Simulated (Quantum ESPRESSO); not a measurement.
**Angle-resolved view of bilayer P**

Wanted: the bands by layer, the work function or ionisation potential, and valence spectra of bilayer P.

Main program and level: Quantum ESPRESSO 7.5; DFT, PBE, plane waves, ultrasoft GBRV pseudopotentials, scalar-relativistic.

## (1) The structure

The structure is orthorhombic, space group Cmce (No. 64). The conventional cell has a = 3.316 Å, b = 10.484 Å, c = 4.379 Å, α = 90.00°, β = 90.00°, γ = 90.00°. Nearest to P lie 3 P at 2.22 to 2.24 Å.

## (2) The crystal that the slab is cut from: self-consistent run

The crystal itself, as given and without relaxation, is the reference for what the surface changes.

The input, scf.in:

```
&control
  calculation = 'scf'
  prefix = 'pes'
  outdir = './tmp'
  pseudo_dir = './pp'
  tprnfor = .true.
  tstress = .true.
/
&system
  ibrav = 0
  nat = 4
  ntyp = 1
  ecutwfc = 40.0
  ecutrho = 200.0
  occupations = 'smearing'
  nbnd = 22
  smearing = 'fd'
  degauss = 0.00147
/
&electrons
  conv_thr = 4e-09
  mixing_beta = 0.5
  electron_maxstep = 120
/
ATOMIC_SPECIES
P 30.9738 p_pbe_v1.5.uspp.F.UPF
CELL_PARAMETERS angstrom
 1.658200000 -5.242000000 0.000000000
 1.658200000 5.242000000 0.000000000
 0.000000000 0.000000000 4.379300000
ATOMIC_POSITIONS crystal
P 0.398380000 0.601620000 0.419320000
P 0.101620000 0.898380000 0.919320000
P 0.601620000 0.398380000 0.580680000
P 0.898380000 0.101620000 0.080680000
K_POINTS automatic
8 8 6 0 0 0
```

Launch:

```
$ OMP_NUM_THREADS=1 mpirun -n 8 pw.x -nk 8 -in scf.in > scf.out
```

The program printed:

```text
Program PWSCF v.7.5 starts

     This program is part of the open-source Quantum ESPRESSO suite
     for quantum simulation of materials; please cite
         "P. Giannozzi et al., J. Phys.:Condens. Matter 21 395502 (2009);
         "P. Giannozzi et al., J. Phys.:Condens. Matter 29 465901 (2017);
         "P. Giannozzi et al., J. Chem. Phys. 152 154105 (2020);
          URL
     in publications or presentations arising from this work. More details at

     Parallel version (MPI & OpenMP), running on       8 processor cores
     Number of MPI processes:                 8
     Threads/MPI process:                     1

     MPI processes distributed on     1 nodes
     9519 MiB available memory on the printing compute node when the environment starts

     Current dimensions of program PWSCF are:
     Max number of different atomic species (ntypx) = 10
     Max number of k-points (npk) =  40000
     Max angular momentum in pseudopotentials (lmaxx) =  4
     Message from routine setup:
     using ibrav=0 with symmetry is DISCOURAGED, use correct ibrav instead

     K-points division:     npool     =       8
     Subspace diagonalization in iterative solution of the eigenvalue problem:
     a serial algorithm will be used

     G-vector sticks info
     --------------------
     sticks:   dense  smooth     PW     G-vecs:    dense   smooth      PW
     Sum         991     791    277                24535    17587    3535

     Using Slab Decomposition

     bravais-lattice index     =            0
     lattice parameter (alat)  =      10.3897  a.u.
     unit-cell volume          =     513.7658 (a.u.)^3
     number of atoms/cell      =            4
     number of atomic types    =            1
     number of electrons       =        20.00
     number of Kohn-Sham states=           22
     kinetic-energy cutoff     =      40.0000  Ry
     charge density cutoff     =     200.0000  Ry
     scf convergence threshold =      4.0E-09
     mixing beta               =       0.5000
     number of iterations used =            8  plain     mixing
     Exchange-correlation=  SLA  PW   PBX  PBC
                           (   1   4   3   4   0   0   0)

     celldm(1)=  10.389746  celldm(2)=   0.000000  celldm(3)=   0.000000
     celldm(4)=   0.000000  celldm(5)=   0.000000  celldm(6)=   0.000000

     crystal axes: (cart. coord. in units of alat)
               a(1) = (   0.301600  -0.953435   0.000000 )
               a(2) = (   0.301600   0.953435   0.000000 )
               a(3) = (   0.000000   0.000000   0.796524 )

     reciprocal axes: (cart. coord. in units 2 pi/alat)
               b(1) = (  1.657827 -0.524420  0.000000 )
               b(2) = (  1.657827  0.524420 -0.000000 )
               b(3) = ( -0.000000  0.000000  1.255456 )

     PseudoPot. # 1 for P  read from file:
     ./pp/p_pbe_v1.5.uspp.F.UPF
     Pseudo is Ultrasoft + core correction, Zval =  5.0
     Generated by new atomic code, or converted to UPF format
     Using radial grid of  903 points,  6 beta functions with:
                l(1) =   0
                l(2) =   0
                l(3) =   1
                l(4) =   1
                l(5) =   2
                l(6) =   2
     Q(r) pseudized with  8 coefficients,  rinner =    1.300   1.300   1.300
                                                       1.300   1.300

     atomic species   valence    mass     pseudopotential
     P                 5.00    30.97380     P ( 1.00)

      8 Sym. Ops., with inversion, found ( 4 have fractional translation)

   Cartesian axes

     site n.     atom                  positions (alat units)
         1        P      tau(   1) = (   0.3015996   0.1937761   0.3339983  )
         2        P      tau(   2) = (   0.3015996   0.7596586   0.7322600  )
         3        P      tau(   3) = (   0.3015996  -0.1937761   0.4625253  )
         4        P      tau(   4) = (   0.3015996  -0.7596586   0.0642635  )

     number of k points=    84  Fermi-Dirac smearing, width (Ry)=  0.0015
                       cart. coord. in units 2pi/alat
        k(    1) = (   0.0000000   0.0000000   0.0000000), wk =   0.0052083
        k(    2) = (   0.0000000   0.0000000   0.2092426), wk =   0.0104167
        k(    3) = (   0.0000000   0.0000000   0.4184852), wk =   0.0104167
        k(    4) = (   0.0000000   0.0000000  -0.6277278), wk =   0.0052083
        k(    5) = (   0.2072284   0.0655525   0.0000000), wk =   0.0208333
        k(    6) = (   0.2072284   0.0655525   0.2092426), wk =   0.0416667
        k(    7) = (   0.2072284   0.0655525   0.4184852), wk =   0.0416667
        k(    8) = (   0.2072284   0.0655525  -0.6277278), wk =   0.0208333
        k(    9) = (   0.4144567   0.1311049   0.0000000), wk =   0.0208333
        k(   10) = (   0.4144567   0.1311049   0.2092426), wk =   0.0416667
        k(   11) = (   0.4144567   0.1311049   0.4184852), wk =   0.0416667
        k(   12) = (   0.4144567   0.1311049  -0.6277278), wk =   0.0208333
        k(   13) = (   0.6216851   0.1966574   0.0000000), wk =   0.0208333
        k(   14) = (   0.6216851   0.1966574   0.2092426), wk =   0.0416667
        k(   15) = (   0.6216851   0.1966574   0.4184852), wk =   0.0416667
        k(   16) = (   0.6216851   0.1966574  -0.6277278), wk =   0.0208333
[...]
k(   77) = (   0.0000000  -0.3933148   0.0000000), wk =   0.0104167
        k(   78) = (   0.0000000  -0.3933148   0.2092426), wk =   0.0208333
        k(   79) = (   0.0000000  -0.3933148   0.4184852), wk =   0.0208333
        k(   80) = (   0.0000000  -0.3933148  -0.6277278), wk =   0.0104167
        k(   81) = (  -1.6578269   0.0000000   0.0000000), wk =   0.0052083
        k(   82) = (  -1.6578269   0.0000000   0.2092426), wk =   0.0104167
        k(   83) = (  -1.6578269   0.0000000   0.4184852), wk =   0.0104167
        k(   84) = (  -1.6578269   0.0000000  -0.6277278), wk =   0.0052083

     Dense  grid:    24535 G-vectors     FFT dimensions: (  48,  48,  40)

     Smooth grid:    17587 G-vectors     FFT dimensions: (  48,  48,  36)

     Estimated max dynamical RAM per process >      38.43 MB

     Estimated total dynamical RAM >     265.54 MB

     Initial potential from superposition of free atoms

     starting charge      19.9994, renormalised to      20.0000
     Starting wfcs are   16 randomized atomic wfcs +    6 random wfcs

     total cpu time spent up to now is        1.1 secs

     per-process dynamical memory:    31.0 Mb

     Self-consistent Calculation

     iteration #  1     ecut=    40.00 Ry     beta= 0.50
     Davidson diagonalization with overlap
[...]
k = 0.4145 0.0000 0.2092 (  2198 PWs)   bands (ev):

[...]
k = 0.4145 0.0000 0.4185 (  2189 PWs)   bands (ev):

[...]
k = 0.4145 0.0000-0.6277 (  2182 PWs)   bands (ev):

[...]
k = 0.6217 0.0656 0.0000 (  2197 PWs)   bands (ev):

[...]
k = 0.6217 0.0656-0.6277 (  2190 PWs)   bands (ev):

[...]
k = 0.8289 0.1311 0.2092 (  2194 PWs)   bands (ev):

[...]
k = 0.8289 0.1311 0.4185 (  2196 PWs)   bands (ev):

[...]
k = 0.8289 0.1311-0.6277 (  2200 PWs)   bands (ev):

[...]
k =-0.6217-0.3278 0.0000 (  2194 PWs)   bands (ev):

[...]
k =-0.6217-0.3278 0.2092 (  2184 PWs)   bands (ev):

[...]
k =-0.6217-0.3278 0.4185 (  2189 PWs)   bands (ev):

[...]
k =-0.6217-0.3278-0.6277 (  2196 PWs)   bands (ev):

[...]
k =-0.4145-0.2622 0.0000 (  2199 PWs)   bands (ev):

[...]
k =-0.4145-0.2622 0.2092 (  2194 PWs)   bands (ev):

[...]
k =-0.4145-0.2622 0.4185 (  2199 PWs)   bands (ev):

[...]
k =-0.4145-0.2622-0.6277 (  2188 PWs)   bands (ev):

[...]
k =-0.2072-0.1967 0.0000 (  2201 PWs)   bands (ev):

[...]
k =-0.2072-0.1967 0.2092 (  2209 PWs)   bands (ev):

[...]
k =-0.2072-0.1967 0.4185 (  2199 PWs)   bands (ev):

[...]
k =-0.2072-0.1967-0.6277 (  2200 PWs)   bands (ev):

[...]
k = 0.0000-0.1311 0.0000 (  2206 PWs)   bands (ev):

[...]
k = 0.0000-0.1311 0.2092 (  2215 PWs)   bands (ev):

[...]
k = 0.0000-0.1311 0.4185 (  2201 PWs)   bands (ev):

[...]
k = 0.0000-0.1311-0.6277 (  2192 PWs)   bands (ev):

[...]
k = 0.8289 0.0000 0.0000 (  2174 PWs)   bands (ev):

[...]
k = 0.8289 0.0000 0.2092 (  2190 PWs)   bands (ev):

[...]
k = 0.8289 0.0000 0.4185 (  2195 PWs)   bands (ev):

[...]
k = 0.8289 0.0000-0.6277 (  2202 PWs)   bands (ev):

[...]
k = 1.0361 0.0656 0.0000 (  2179 PWs)   bands (ev):

[...]
k = 1.0361 0.0656 0.2092 (  2181 PWs)   bands (ev):

[...]
k = 1.0361 0.0656 0.4185 (  2191 PWs)   bands (ev):

[...]
k = 1.0361 0.0656-0.6277 (  2206 PWs)   bands (ev):

[...]
k =-0.4145-0.3933 0.0000 (  2191 PWs)   bands (ev):

[...]
k =-0.4145-0.3933 0.2092 (  2186 PWs)   bands (ev):

[...]
k =-0.4145-0.3933 0.4185 (  2191 PWs)   bands (ev):

[...]
k =-0.4145-0.3933-0.6277 (  2182 PWs)   bands (ev):

[...]
k =-0.2072-0.3278 0.0000 (  2196 PWs)   bands (ev):

[...]
k =-0.2072-0.3278 0.2092 (  2205 PWs)   bands (ev):

[...]
k =-0.2072-0.3278 0.4185 (  2193 PWs)   bands (ev):

[...]
k =-0.2072-0.3278-0.6277 (  2192 PWs)   bands (ev):

[...]
k = 0.0000-0.2622 0.0000 (  2208 PWs)   bands (ev):

[...]
k = 0.0000-0.2622 0.2092 (  2195 PWs)   bands (ev):

[...]
k = 0.0000-0.2622 0.4185 (  2194 PWs)   bands (ev):

[...]
k = 0.0000-0.2622-0.6277 (  2200 PWs)   bands (ev):

[...]
k = 1.2434-0.0000 0.0000 (  2192 PWs)   bands (ev):

[...]
k = 1.2434-0.0000 0.2092 (  2192 PWs)   bands (ev):

[...]
k = 1.2434-0.0000 0.4185 (  2193 PWs)   bands (ev):

[...]
k = 1.2434-0.0000-0.6277 (  2184 PWs)   bands (ev):

[...]
k =-0.2072-0.4589 0.0000 (  2194 PWs)   bands (ev):

[...]
k =-0.2072-0.4589 0.2092 (  2193 PWs)   bands (ev):

[...]
k =-0.2072-0.4589 0.4185 (  2185 PWs)   bands (ev):

[...]
k =-0.2072-0.4589-0.6277 (  2190 PWs)   bands (ev):

[...]
k = 0.0000-0.3933 0.0000 (  2204 PWs)   bands (ev):

[...]
k = 0.0000-0.3933 0.2092 (  2202 PWs)   bands (ev):

[...]
k = 0.0000-0.3933 0.4185 (  2188 PWs)   bands (ev):

[...]
k = 0.0000-0.3933-0.6277 (  2190 PWs)   bands (ev):

[...]
13.7625  13.7625  15.9455  15.9455  16.7110  16.7110

          k =-1.6578 0.0000 0.0000 (  2202 PWs)   bands (ev):

    -8.0200  -5.7751  -1.8322   1.7141   1.9230   2.1473   3.3768   5.3412
     6.0095   7.5782   7.8825   8.2839   9.8347  10.4156  13.2527  13.2550
    13.3098  13.4095  14.4191  14.9252  16.2699  16.6658

          k =-1.6578 0.0000 0.2092 (  2192 PWs)   bands (ev):

    -7.8689  -5.8485  -2.1784   0.4114   2.6761   3.2338   3.5042   5.2333
     6.4811   7.0053   8.1897   8.6332   9.4442  10.2540  11.8060  12.6126
    13.6076  13.9130  14.8383  15.8541  15.9812  17.0206

          k =-1.6578 0.0000 0.4185 (  2200 PWs)   bands (ev):

    -7.4374  -6.1889  -2.4237  -0.9599   3.8638   4.1852   4.1955   4.8918
     6.1279   7.0026   8.5306   8.9156   9.5407  10.1725  10.6967  11.4545
    13.8556  13.9379  15.2587  15.5327  17.0045  17.7597

          k =-1.6578 0.0000-0.6277 (  2184 PWs)   bands (ev):

    -6.8092  -6.8092  -1.9775  -1.9775   4.3769   4.3769   5.0168   5.0168
     5.9716   5.9716   8.9941   8.9941  10.1870  10.1870  10.5742  10.5742
    13.6703  13.6703  16.0415  16.0416  16.5111  16.5111

     the Fermi energy is     7.6961 ev

!    total energy              =     -62.06527328 Ry
     estimated scf accuracy    <          2.9E-09 Ry
     smearing contrib. (-TS)   =      -0.00000384 Ry
     internal energy E=F+TS    =     -62.06526943 Ry

     The total energy is F=E-TS. E is the sum of the following terms:
     one-electron contribution =       8.53078557 Ry
     hartree contribution      =       5.57631301 Ry
     xc contribution           =     -23.65737608 Ry
     ewald contribution        =     -52.51499194 Ry

     convergence has been achieved in   7 iterations

     Forces acting on atoms (cartesian axes, Ry/au):

     atom    1 type  1   force =    -0.00000000    0.00356094    0.00204467
     atom    2 type  1   force =     0.00000000   -0.00356094    0.00204467
     atom    3 type  1   force =    -0.00000000   -0.00356094   -0.00204467
     atom    4 type  1   force =    -0.00000000    0.00356094   -0.00204467

     Total force =     0.008212     Total SCF correction =     0.000018

     Computing stress (Cartesian axis) and pressure

          total   stress  (Ry/bohr**3)                   (kbar)     P=       20.65
   0.00010909   0.00000000   0.00000000           16.05        0.00        0.00
  -0.00000000   0.00018070   0.00000000           -0.00       26.58        0.00
   0.00000000   0.00000000   0.00013127            0.00        0.00       19.31

     XML data file, charge density, pseudopotentials, collected wavefunctions

     Called by init_run:

     Called by electrons:

     Called by c_bands:

     Called by *egterg:

     Called by h_psi:
                                        0.00s GPU  (     500 calls)

     General routines

     Parallel routines

=------------------------------------------------------------------------------=
   JOB DONE.
=------------------------------------------------------------------------------=
```

The job ended after 23 s (8 MPI ranks of Arm Neoverse N1, shared host).

This step gave:

| Item | Value |
| --- | --- |
| free energy | -844.4411 eV |
| Fermi energy | 7.696 eV |
| pressure | 2.065 GPa |
| gap on the k-mesh | 0.1643 eV |

The run ends at a pressure of 2.06 GPa, with forces up to 0.11 eV/Å.

(Continued in part 2 of 11.)

[Logs are printed without paths, hosts, clocks, repeated set-up lines and the standing remarks that a program may print on its own settings, such as how far it seeks lower states.]

[Hosts, paths, dates, database ids (printed as entryN), source tags and the programs' standing remarks are cut or masked in the printed files.]

[Maps of the electrostatic potential energy from the unnamed code leave out the sawtooth potential of an applied field or a dipole correction, so their vacuum need not be flat; work functions include it.]
